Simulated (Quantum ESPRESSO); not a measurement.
The vibrational modes at Γ computed for PbSe (Clausthalite), space group Fm-3m.

Method: DFT PBE+D3(BJ), scalar-relativistic, plane waves, GBRV ultrasoft pseudopotentials (Quantum ESPRESSO 7.5). Settings: cutoff 40 Ry, 12×12×12 k-mesh, fixed occupations, acoustic sum rule “simple”.

Unit eigenvectors of the mass-weighted matrix after the sum rule; no LO-TO term. The modes at Γ (shares of kinetic energy by element, %):

```
mode  frequency (cm⁻¹)  symmetry  Pb %  Se %
   1               0.0  acoustic    72    28
   2               0.0  acoustic    72    28
   3               0.0  acoustic    72    28
   4              52.8       T1u    28    72
   5              52.8       T1u    28    72
   6              52.8       T1u    28    72
```

Displacements in mode 5 (52.8 cm⁻¹), the largest set to 1:
```
Pb1  0.00  0.00 -0.38
Se2  0.00  0.00  1.00
```

**Question.** Describe the result.

2 atoms give 6 modes, of which three are translations at zero and 3 are optical. In the optical mode the centre of mass rests, so Se takes the share M(Pb)/(M(Se) + M(Pb)) = 72 % of the kinetic energy. The highest mode in this list at Γ, 52.8 cm⁻¹, is mostly motion of Se (72 % of the kinetic energy).

Wall times in the study that this comes from, which may hold more runs than are used here (PBE+D3(BJ), PbSe, 2 atoms, k-mesh 12×12×12, cutoff 40 Ry), on shared hosts:

| program | run | hardware | wall time |
| --- | --- | --- | --- |
| Quantum ESPRESSO's pw.x | SCF | 4 MPI ranks of Intel Xeon Platinum 8259CL at 2.50GHz (Skylake/Cascade Lake) | 17 s |
| Quantum ESPRESSO's ph.x | phonons by linear response | 4 MPI ranks of Intel Xeon Platinum 8259CL at 2.50GHz (Skylake/Cascade Lake) | 5 min |
| Quantum ESPRESSO's dynmat.x | zone-centre modes, IR and Raman | 1 thread of Intel Xeon Platinum 8259CL at 2.50GHz (Skylake/Cascade Lake) | 0.66 s |

Each time is that of one step. Some steps read the files of earlier runs, which need not all be listed here.

[Host names and launcher messages were left out of these logs when they were recorded.]

[Logs are printed without paths, hosts, clocks, repeated set-up lines and the standing remarks that a program may print on its own settings, such as how far it seeks lower states.]

[Hosts, paths, dates, database ids (printed as entryN), source tags and the programs' standing remarks are cut or masked in the printed files.]
